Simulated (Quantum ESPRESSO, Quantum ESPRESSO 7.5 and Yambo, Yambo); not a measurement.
# How the form of the self-energy moves the gap of SiC (P6_3mc)

How much does the gap of SiC (P6_3mc) depend on the approximation to the self-energy?

Main program and level: Quantum ESPRESSO 7.5 and Yambo 5.3.0; PBE and many-body steps on it, plane waves.

**The experiments to reproduce.**

- Gap 3.2 eV: experimental band gap quoted from earlier work; bulk crystal (quoted in “Local vibrational modes of Si vacancy spin qubits in SiC”, 2020, arxiv:2002.00067).

- Gap 3.285 eV: band gap at low temperature, quoted from earlier experiments; bulk crystal (quoted in “Excitation properties of the divacancy in 4H-SiC”, 2018, arxiv:1804.01167).

- Gap 3.26 eV: band gap of pure 4H-SiC, stated as experimental; bulk crystal (pure 4H-SiC, measurement details not given) (quoted in “IBIL Measurement and Optical Simulation of the DI Center in 4H-SiC”, 2023, pmc:10096426).

Most raw output is cut from this account.

### 1. Set-up

It takes space group P6_3mc (No. 186, hexagonal). Conventional cell: a = 3.076 Å, b = 3.076 Å, c = 10.071 Å, α = 90.00°, β = 90.00°, γ = 120.00°. Si has 4 C at 1.88 to 1.89 Å nearest. Nearest to Si lie 4 C at 1.88 to 1.89 Å. C has 4 Si at 1.88 to 1.89 Å nearest. Nearest to C lie 4 Si at 1.88 to 1.89 Å. Farther neighbours are not listed.

The cell and positions are those that the Materials Project relaxed with its own functionals (PBE, PBE+U or r2SCAN), kept fixed.

### 2. Empty states on the mesh, 3×3×2 mesh, 545 bands

This step: Quantum ESPRESSO 7.5; DFT, PBE, plane waves, norm-conserving pseudopotentials.

The sums over transitions need many empty states on a uniform mesh; this step solves for them.

Input file pw.in:

```
&control
  calculation = 'nscf'
  prefix = 'x'
  outdir = 'o'
  pseudo_dir = 'pseudo'
/
&system
  ibrav = 0
  nat = 8
  ntyp = 2
  ecutwfc = 74.0
  nbnd = 545
  force_symmorphic = .true.
/
&electrons
  conv_thr = 1e-9
  electron_maxstep = 80
  diago_full_acc = .true.
  diago_thr_init = 5e-6
/
ATOMIC_SPECIES
  Si 28.085 Si.upf
  C 12.011 C.upf
CELL_PARAMETERS angstrom
  3.0756941497 -0.0000000000 0.0000000000
  -1.5378470748 2.6636292679 0.0000000000
  0.0000000000 0.0000000000 10.0706464800
ATOMIC_POSITIONS crystal
  Si 0.6666666667 0.3333333333 0.9378419800
  Si 0.3333333333 0.6666666667 0.4378419800
  Si 0.0000000000 0.0000000000 0.6878943800
  Si 0.0000000000 0.0000000000 0.1878943800
  C 0.6666666667 0.3333333333 0.7498025900
  C 0.3333333333 0.6666666667 0.2498025900
  C 0.0000000000 0.0000000000 0.5004600500
  C 0.0000000000 0.0000000000 0.0004600500
K_POINTS automatic
  3 3 2 0 0 0
```

The run is started by

```
> OMP_NUM_THREADS=1 mpirun -n 4 pw.x -nk 4 -in pw.in > pw.out
```

The job ended after 3.2 min (4 MPI ranks of Arm Neoverse N1, shared host; peak memory 1.4 GiB; 13 min of CPU time).

This step gave:

```
gap                                                           : 3.011 eV
k of the valence top                                          : 0, 0, 0
k of the conduction bottom                                    : 0, 0.3333, 0
least direct gap                                              : 3.856 eV
k points computed                                             : 6
lowest point of the top converged band, above the valence top : 181.2726 eV
```

On this mesh the gap is 3.011 eV.

The density comes from a self-consistent run that is not shown.

### 3. Conversion and set-up

This step: Yambo 5.3.0; conversion and set-up on PBE, plane waves, norm-conserving pseudopotentials.

The states are converted to the many-body program's format and the q mesh is built.

The run is started by

```
> (cd o/x.save; p2y > p2y.log; mv SAVE ../..); yambo > setup.log
```

### 4. G0W0, Godby-Needs plasmon pole

Now the one-shot GW correction: screening in the RPA, then the self-energy of the levels asked for.

This step: G0W0 on PBE, plane waves, norm-conserving pseudopotentials.

Input file gw2.in:

```
HF_and_locXC
gw0
dyson
ppa
em1d
rim_cut
RandQpts= 1000000
RandGvec= 1 RL
EXXRLvcs= 74 Ry
VXCRLvcs= 296 Ry
Chimod= "HARTREE"
% BndsRnXp
 1 | 232 |
%
NGsBlkXp= 10.5 Ry
% LongDrXp
 1 | 1 | 1 |
%
% GbndRnge
 1 | 232 |
%
DysSolver= "n"
ExtendOut
PPAPntXp= 27.21138 eV
% QPkrange
 1 | 1 | 15 | 18 |
 3 | 3 | 15 | 18 |
%
```

The run is started by

```
> OMP_NUM_THREADS=1 mpirun -n 4 yambo -F gw2.in -J gw2 -C gw2 > gw2.log
```

This step gave:

| Property | Result |
| --- | --- |
| G0W0 gap on the points computed | 3.769 eV |
| starting gap on the mesh | 3.011 eV |
| k of the valence top | 0, 0, 0 |
| k of the conduction bottom | 0, 0.3333, 0 |
| least direct G0W0 gap on the computed points | 4.725 eV |
| Z at the valence top | 0.7925 |
| Z at the conduction bottom | 0.8149 |

The gap on the mesh goes from 3.01 eV to 3.77 eV, a correction of +0.76 eV.

### 5. One-shot COHSEX

This step: one-shot COHSEX on PBE, plane waves, norm-conserving pseudopotentials.

Input file gw4.in:

```
HF_and_locXC
gw0
dyson
cohsex
em1s
rim_cut
RandQpts= 1000000
RandGvec= 1 RL
EXXRLvcs= 74 Ry
VXCRLvcs= 296 Ry
Chimod= "HARTREE"
% BndsRnXs
 1 | 232 |
%
NGsBlkXs= 10.5 Ry
% LongDrXs
 1 | 1 | 1 |
%
% GbndRnge
 1 | 232 |
%
DysSolver= "n"
ExtendOut
% QPkrange
 1 | 1 | 15 | 18 |
 3 | 3 | 15 | 18 |
%
```

The run is started by

```
> OMP_NUM_THREADS=1 mpirun -n 4 yambo -F gw4.in -J gw4 -C gw4 > gw4.log
```

Numbers from this step:

| Property | Result |
| --- | --- |
| quasiparticle gap on the points computed | 4.701 eV |
| starting gap on the mesh | 3.011 eV |
| k of the valence top | 0, 0, 0 |
| k of the conduction bottom | 0, 0.3333, 0 |
| least direct quasiparticle gap on the computed points | 5.647 eV |
| Z at the valence top | 1 |
| Z at the conduction bottom | 1 |

Against G0W0 in Yambo (3×3×2 mesh, 232 bands, screening to 142.9 eV, Godby-Needs plasmon pole), the gap moves by +0.932 eV.

### 6. One-shot Hartree-Fock

This step: one-shot Hartree-Fock on PBE, plane waves, norm-conserving pseudopotentials.

Input file gw5.in:

```
HF_and_locXC
rim_cut
RandQpts= 1000000
RandGvec= 1 RL
EXXRLvcs= 74 Ry
VXCRLvcs= 296 Ry
% QPkrange
 1 | 1 | 15 | 18 |
 3 | 3 | 15 | 18 |
%
```

The run is started by

```
> OMP_NUM_THREADS=1 mpirun -n 4 yambo -F gw5.in -J gw5 -C gw5 > gw5.log
```

Numbers from this step:

| Quantity | Value |
| --- | --- |
| quasiparticle gap on the mesh | 11.01 eV |
| starting gap on the mesh | 3.011 eV |
| k of the valence top | 0, 0, 0 |
| k of the conduction bottom | 0, 0.3333, 0 |
| least direct quasiparticle gap on the computed points | 12.12 eV |

Against G0W0 in Yambo (3×3×2 mesh, 232 bands, screening to 142.9 eV, Godby-Needs plasmon pole), the gap moves by +7.241 eV.

### 7. Side by side

| run | mesh | bands | screening cutoff (eV) | DFT gap (eV) | gap on the mesh (eV) | direct (eV) |
| --- | --- | --- | --- | --- | --- | --- |
| G0W0, Godby-Needs plasmon pole | 3×3×2 | 232 | 142.9 | 3.011 | 3.769 | 4.725 |
| one-shot COHSEX | 3×3×2 | 232 | 142.9 | 3.011 | 4.701 | 5.647 |
| one-shot Hartree-Fock | 3×3×2 | - | - | 3.011 | 11.010 | 12.119 |

### 8. What came out

```
G0W0, Godby-Needs plasmon pole : 3.769 eV
one-shot COHSEX                : 4.701 eV
one-shot Hartree-Fock          : 11.010 eV
known limits                   : not at the basis limit; coarse k mesh
```

In words: One-shot COHSEX: +0.932 eV against G0W0, Godby-Needs plasmon pole. One-shot Hartree-Fock: +7.241 eV against G0W0, Godby-Needs plasmon pole. Bare exchange alone opens the gap to 11.01 eV; against G0W0, correlation takes back 7.24 eV. Static COHSEX lies above G0W0: it lacks the factor Z and overstates the Coulomb hole of the filled states. Against experiment, by G0W0, Godby-Needs plasmon pole: the gap of 3.77 eV lies +0.57 eV from the measured 3.2 eV (kind not stated, quoted 2020); the gap of 3.77 eV lies +0.48 eV from the measured 3.285 eV (kind not stated, quoted 2018); the gap of 3.77 eV lies +0.51 eV from the measured 3.26 eV (kind not stated, quoted 2023). These are gaps on the mesh, at modest bands and cutoff. The calculation has static nuclei and no excitons; a measured gap holds zero-point and thermal motion, which mostly lowers it. Bands and cutoff are finite, so the gap is not at the basis limit. The miss can reach some tenths of an eV and take either sign; the mesh is an error of its own. A denser mesh or path gives a starting gap of 2.23 eV: the GW mesh misses a band edge, so its gaps are not the fundamental one. The 3×3×2 mesh is coarse for this cell, which bears on the long-range parts of exchange and screening.

[Paths, hosts, dates, memory and timing lines, banners, echoed tables and standing remarks are left out of the program output.]

[Logs are printed without paths, hosts, clocks, repeated set-up lines and the standing remarks that a program may print on its own settings, such as how far it seeks lower states.]

[Runs of the session that timed out or met a known fault of the program may be left out.]

[Hosts, paths, dates, database ids (printed as entryN), source tags and the programs' standing remarks are cut or masked in the printed files.]
